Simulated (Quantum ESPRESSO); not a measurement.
# Carriers in SiO2, part 7 of 8

How do electrons and holes move in SiO2? Find the band edges, their curvature and the transport coefficients against doping.

Quantum ESPRESSO 7.5; DFT PBEsol, scalar-relativistic, plane waves, GBRV ultrasoft pseudopotentials.

So far. Step 4 (Ground state): At this level the gap is 5.65 eV on the k-mesh of the self-consistent run, which can miss the band edges. Step 6 (Bands along a path): On this path the gap is direct, 5.65 eV, with the valence top at Γ and the conduction bottom at Γ. The relaxed cell has a, b, c = 4.083, 5.042, 4.497 Å (conventional setting).

### 9. Curvature at the band edges

The curvature is taken from levels at small steps around each extremum, in 13 directions and at two step lengths.

Input file bands.in:

```
&CONTROL
  verbosity = 'high'
  calculation = 'bands'
  prefix      = 'x'
  outdir      = './tmp'
  pseudo_dir  = './pseudo'
/
&SYSTEM
  nbnd = 50
  ibrav       = 0
  nat         = 12
  ntyp        = 2
  ecutwfc     = 45.0
  ecutrho     = 270.0
  occupations = 'fixed'
/
&ELECTRONS
  diago_full_acc = .true.
  diago_thr_init = 1.0d-9
  conv_thr         = 1.0d-12
  mixing_beta      = 0.7
  electron_maxstep = 100
/
ATOMIC_SPECIES
 Si     28.0850  Si.upf
 O      15.9990  O.upf
CELL_PARAMETERS angstrom
     4.082524678    0.000000000    0.000000000
     0.000000000    5.042426514    0.000000000
     0.000000000    0.000000000    4.497098179
ATOMIC_POSITIONS crystal
 Si     0.500000000   0.347943477   0.750000000
 Si     0.000000000   0.152056523   0.250000000
 Si     0.500000000   0.652056523   0.250000000
 Si     0.000000000   0.847943477   0.750000000
 O      0.268368348   0.617174824   0.580176078
 O      0.768368348   0.882825176   0.419823922
 O      0.231631652   0.882825176   0.080176078
 O      0.731631652   0.617174824   0.919823922
 O      0.268368348   0.382825175   0.080176078
 O      0.768368348   0.117174825   0.919823922
 O      0.231631652   0.117174825   0.580176078
 O      0.731631652   0.382825175   0.419823922
K_POINTS crystal
 159
   0.000000000  0.000000000  0.000000000 1
   0.005198032  0.000000000  0.000000000 1
   0.000000000  0.006420217  0.000000000 1
   0.000000000  0.000000000  0.005725883 1
   0.003675564  0.004539779  0.000000000 1
   0.003675564 -0.004539779  0.000000000 1
   0.003675564  0.000000000  0.004048811 1
   0.003675564  0.000000000 -0.004048811 1
      [... 151 more points cut here ...]
```

On the command line:

```
$ OMP_NUM_THREADS=1 mpirun -n 8 pw.x -nk 8 -in bands.in > bands.out
```

Log:

```text
[banner, memory and clock lines left out]
Program PWSCF v.7.5

     Atomic positions and unit cell read from directory:
     ./tmp/x.save/

     Message from routine setup:
     using ibrav=0 with symmetry is DISCOURAGED, use correct ibrav instead

     G-vector sticks info

     bravais-lattice index     =            0
     lattice parameter (alat)  =       7.7149  a.u.
     unit-cell volume          =     624.7372 (a.u.)^3
     number of atoms/cell      =           12
     number of atomic types    =            2
     number of electrons       =        64.00
     number of Kohn-Sham states=           50
     kinetic-energy cutoff     =      45.0000  Ry
     charge density cutoff     =     270.0000  Ry
     Exchange-correlation= SLA  PW   PSX  PSC
                           (   1   4  10   8   0   0   0)

     celldm(1)=   7.714854  celldm(2)=   0.000000  celldm(3)=   0.000000
     celldm(4)=   0.000000  celldm(5)=   0.000000  celldm(6)=   0.000000

     crystal axes: (cart. coord. in units of alat)
               a(1) = (   1.000000   0.000000   0.000000 )
               a(2) = (   0.000000   1.235125   0.000000 )
               a(3) = (   0.000000   0.000000   1.101548 )

     reciprocal axes: (cart. coord. in units 2 pi/alat)
               b(1) = (  1.000000  0.000000  0.000000 )
               b(2) = (  0.000000  0.809635  0.000000 )
               b(3) = (  0.000000  0.000000  0.907813 )

     PseudoPot. # 1 for Si read from file:
     ./pseudo/Si.upf
     Pseudo is Ultrasoft + core correction, Zval =  4.0
     Using radial grid of  899 points,  6 beta functions with:
                l(1) =   0
                l(2) =   0
                l(3) =   1
                l(4) =   1
                l(5) =   2
                l(6) =   2
     Q(r) pseudized with  8 coefficients,  rinner =    0.900   0.900   0.900
                                                       0.900   0.900

     PseudoPot. # 2 for O  read from file:
     ./pseudo/O.upf
     Pseudo is Ultrasoft + core correction, Zval =  6.0
     Using radial grid of  737 points,  5 beta functions with:
                l(1) =   0
                l(2) =   0
                l(3) =   1
                l(4) =   1
                l(5) =   2
     Q(r) pseudized with  8 coefficients,  rinner =    0.900   0.900   0.900
                                                       0.900   0.900

     atomic species   valence    mass     pseudopotential
     Si                4.00    28.08500     Si( 1.00)
     O                 6.00    15.99900     O ( 1.00)

      8 Sym. Ops., with inversion, found ( 6 have fractional translation)

   Cartesian axes

     site n.     atom                  positions (alat units)
         1        Si     tau(   1) = (   0.5000000   0.4297535   0.8261612  )
         2        Si     tau(   2) = (   0.0000000   0.1878087   0.2753871  )
         3        Si     tau(   3) = (   0.5000000   0.8053710   0.2753871  )
         4        Si     tau(   4) = (   0.0000000   1.0473158   0.8261612  )
         5        O      tau(   5) = (   0.2683683   0.7622878   0.6390920  )
         6        O      tau(   6) = (   0.7683683   1.0903991   0.4624563  )
         7        O      tau(   7) = (   0.2316317   1.0903991   0.0883178  )
         8        O      tau(   8) = (   0.7316317   0.7622878   1.0132305  )
         9        O      tau(   9) = (   0.2683683   0.4728368   0.0883178  )
        10        O      tau(  10) = (   0.7683683   0.1447255   1.0132305  )
        11        O      tau(  11) = (   0.2316317   0.1447255   0.6390920  )
        12        O      tau(  12) = (   0.7316317   0.4728368   0.4624563  )

   Crystallographic axes

     site n.     atom                  positions (cryst. coord.)
         1        Si     tau(   1) = (  0.5000000  0.3479435  0.7500000  )
         2        Si     tau(   2) = (  0.0000000  0.1520565  0.2500000  )
         3        Si     tau(   3) = (  0.5000000  0.6520565  0.2500000  )
         4        Si     tau(   4) = (  0.0000000  0.8479435  0.7500000  )
         5        O      tau(   5) = (  0.2683683  0.6171748  0.5801761  )
         6        O      tau(   6) = (  0.7683683  0.8828252  0.4198239  )
         7        O      tau(   7) = (  0.2316317  0.8828252  0.0801761  )
         8        O      tau(   8) = (  0.7316317  0.6171748  0.9198239  )
         9        O      tau(   9) = (  0.2683683  0.3828252  0.0801761  )
        10        O      tau(  10) = (  0.7683683  0.1171748  0.9198239  )
        11        O      tau(  11) = (  0.2316317  0.1171748  0.5801761  )
        12        O      tau(  12) = (  0.7316317  0.3828252  0.4198239  )

     number of k points=   159
                       cart. coord. in units 2pi/alat
        k(    1) = (   0.0000000   0.0000000   0.0000000), wk =   0.0125786
        k(    2) = (   0.0051980   0.0000000   0.0000000), wk =   0.0125786
        k(    3) = (   0.0000000   0.0051980   0.0000000), wk =   0.0125786
        k(    4) = (   0.0000000   0.0000000   0.0051980), wk =   0.0125786
        k(    5) = (   0.0036756   0.0036756   0.0000000), wk =   0.0125786
        k(    6) = (   0.0036756  -0.0036756   0.0000000), wk =   0.0125786
        [...]

                       cryst. coord.
        k(    1) = (   0.0000000   0.0000000   0.0000000), wk =   0.0125786
        k(    2) = (   0.0051980   0.0000000   0.0000000), wk =   0.0125786
        k(    3) = (   0.0000000   0.0064202   0.0000000), wk =   0.0125786
        k(    4) = (   0.0000000   0.0000000   0.0057259), wk =   0.0125786
        k(    5) = (   0.0036756   0.0045398   0.0000000), wk =   0.0125786
        k(    6) = (   0.0036756  -0.0045398   0.0000000), wk =   0.0125786
        [...]

     Dense  grid:    46725 G-vectors     FFT dimensions: (  48,  50,  48)

     Smooth grid:    25513 G-vectors     FFT dimensions: (  36,  48,  40)

     Dynamical RAM for                 wfc:       2.43 MB

     Dynamical RAM for     wfc (w. buffer):       2.43 MB

     Dynamical RAM for           str. fact:       1.43 MB

     Dynamical RAM for           local pot:       0.00 MB

     Dynamical RAM for          nlocal pot:       8.55 MB

     Dynamical RAM for                qrad:       2.64 MB

     Dynamical RAM for          rho,v,vnew:       4.78 MB

     Dynamical RAM for           G-vectors:       2.87 MB

     Dynamical RAM for          h,s,v(r/c):       0.46 MB

     Dynamical RAM for          <psi|beta>:       0.13 MB

     Dynamical RAM for                 psi:       4.86 MB

     Dynamical RAM for                hpsi:       4.86 MB

     Dynamical RAM for                spsi:       4.86 MB

     Dynamical RAM for      wfcinit/wfcrot:       4.92 MB

     Dynamical RAM for           addusdens:      17.91 MB

     Check: negative core charge=   -0.000002

     The potential is recalculated from file :
     ./tmp/x.save/charge-density

     Starting wfcs are   48 randomized atomic wfcs +    2 random wfcs

     Band Structure Calculation
     Davidson diagonalization with overlap

     Computing kpt #:     1  of    20 on this pool

     Computing kpt #:     2  of    20 on this pool

     Computing kpt #:     3  of    20 on this pool

     Computing kpt #:     4  of    20 on this pool

     Computing kpt #:     5  of    20 on this pool

     Computing kpt #:     6  of    20 on this pool

     Computing kpt #:     7  of    20 on this pool

     Computing kpt #:     8  of    20 on this pool

     Computing kpt #:     9  of    20 on this pool

     Computing kpt #:    10  of    20 on this pool

     Computing kpt #:    11  of    20 on this pool

     Computing kpt #:    12  of    20 on this pool

     Computing kpt #:    13  of    20 on this pool

     Computing kpt #:    14  of    20 on this pool

     Computing kpt #:    15  of    20 on this pool

     Computing kpt #:    16  of    20 on this pool

     Computing kpt #:    17  of    20 on this pool

     Computing kpt #:    18  of    20 on this pool

     Computing kpt #:    19  of    20 on this pool

     Computing kpt #:    20  of    20 on this pool

     ethr =  1.00E-09,  avg # of iterations = 43.0

     End of band structure calculation

          k = 0.0000 0.0000 0.0000 (  3179 PWs)   bands (ev):

   -11.8251  -9.0236  -8.7675  -8.4696  -8.1822  -7.4858  -7.4695  -7.2332
    -0.0946   0.9200   1.8028   2.1200   2.9651   3.3018   3.6194   4.5539
     4.8753   5.2543   5.5090   5.6873   6.1647   6.4479   6.5559   7.3811
     7.4796   7.7198   8.4222   8.7110   9.3817   9.7914   9.8339  10.1873
    15.8382  17.7950  18.8999  19.0738  20.1282  20.2828  21.6632  21.9560
    22.0652  22.4255  22.5505  22.7086  22.8222  23.5835  23.7107  24.2572
    24.7135  24.7494

          k = 0.0052 0.0000 0.0000 (  3179 PWs)   bands (ev):

   -11.8249  -9.0237  -8.7674  -8.4695  -8.1824  -7.4873  -7.4681  -7.2333
    -0.0941   0.9192   1.8025   2.1208   2.9652   3.2990   3.6224   4.5538
     4.8753   5.2538   5.5090   5.6867   6.1644   6.4482   6.5567   7.3814
     7.4797   7.7202   8.4221   8.7111   9.3817   9.7915   9.8339  10.1867
    15.8388  17.7953  18.9000  19.0715  20.1306  20.2830  21.6632  21.9560
    22.0616  22.4293  22.5478  22.7079  22.8252  23.5834  23.7105  24.2579
    24.7124  24.7498

          k = 0.0000 0.0052 0.0000 (  3175 PWs)   bands (ev):

   -11.8249  -9.0251  -8.7674  -8.4683  -8.1821  -7.4858  -7.4697  -7.2333
    -0.0947   0.9199   1.8033   2.1203   2.9652   3.3013   3.6198   4.5542
     4.8756   5.2521   5.5087   5.6895   6.1649   6.4419   6.5616   7.3815
     7.4793   7.7198   8.4217   8.7106   9.3811   9.7901   9.8347  10.1872
[...]
24.7133  24.7508

          k = 0.0000 0.0000 0.0052 (  3179 PWs)   bands (ev):

[...]
15.8388  17.7952  18.9005  19.0738  20.1281  20.2818  21.6634  21.9541
    22.0620  22.4226  22.5531  22.7087  22.8253  23.5778  23.7160  24.2590
    24.7135  24.7498

     [... levels at further points cut ...]
          k = 0.3673-0.0300-0.0300 (  3185 PWs)   bands (ev):

   -11.0957  -9.9138  -8.5046  -8.1917  -8.0409  -7.9642  -7.6528  -7.5077
     0.0508   0.6084   1.4381   2.1159   3.0138   3.4013   3.7751   4.2333
     4.5896   4.9530   5.8512   6.0842   6.1878   7.0449   7.2356   7.7719
     7.9520   8.1232   8.3589   8.4658   9.3077   9.5236   9.8235   9.9857
    17.5547  17.6531  18.4019  18.7922  20.3824  20.7968  20.9982  21.2030
    21.5595  22.3055  22.4557  22.7668  23.2384  23.5518  24.6465  24.8499
    25.2679  25.4305

     XML data file, pseudopotentials, collected wavefunctions
```

Elapsed: 67 s, on 8 MPI ranks of Arm Neoverse V1, shared host; peak memory 0.09 GiB; 9 min of CPU time.

This step gave:

```
gap                             : 5.651 eV
least direct gap at the extrema : 5.651 eV
```

Principal masses from central differences at 0.008 and 0.03 1/Å; none where several bands meet, where no mass tensor could be fitted or where the gap at the point is too small for a parabola; 0.04 and 0.08 1/Å away from Γ, extrapolated to zero step, since the plane-wave count jumps with k. Band extrema:

```tsv
band	point	k1	k2	k3	valleys in the zone	degeneracy	E - E_VBM (eV)	direct gap there (eV)	m1 (m_e)	m2 (m_e)	m3 (m_e)	DOS mass of one valley (m_e)	conductivity mass (m_e)	non-parabolicity (1/eV)
conduction	Γ	0	0	0	1	1	5.651	5.651	0.392	0.416	0.419	0.409	0.409	-
valence	Γ	0	0	0	1	1	0	5.651	0.394	3.9	5.01	1.98	1	-
valence	Γ-X 0.67	0.3373	0	0	2	1	-0.1862	7.446	0.947	1.41	4.07	1.76	1.49	-
```

Cartesian directions of the cell. Directional masses, by row:

```tsv
band	point	branch from the edge	offset from the edge (eV)	m along 100 (m_e)	m along 010 (m_e)	m along 001 (m_e)	m along 110 (m_e)	m along 101 (m_e)	m along 011 (m_e)	m along 111 (m_e)
conduction	Γ	1	0	0.419	0.415	0.392	0.417	0.405	0.404	0.409
valence	Γ	1	0	0.394	5.05	3.89	0.73	0.716	4.41	1
valence	Γ-X 0.67	1	0	1.41	0.947	4.08	1.13	2.09	1.53	1.49
```

The band alignment (eV, zero at the valence-band maximum):

```tsv
	energy (eV)
conduction Γ	5.65
valence Γ	0.00
valence Γ-X 0.67	-0.19
```

The refined gap is 5.651 eV, within a few meV of the value on the ground-state mesh.

(Part 7 of 8 ends here.)

[Launcher and loader lines and one remark on files are left out of these logs.]

[Logs are printed without paths, hosts, clocks, repeated set-up lines and the standing remarks that a program may print on its own settings, such as how far it seeks lower states.]

[Hosts, paths, dates, database ids (printed as entryN), source tags and the programs' standing remarks are cut or masked in the printed files.]
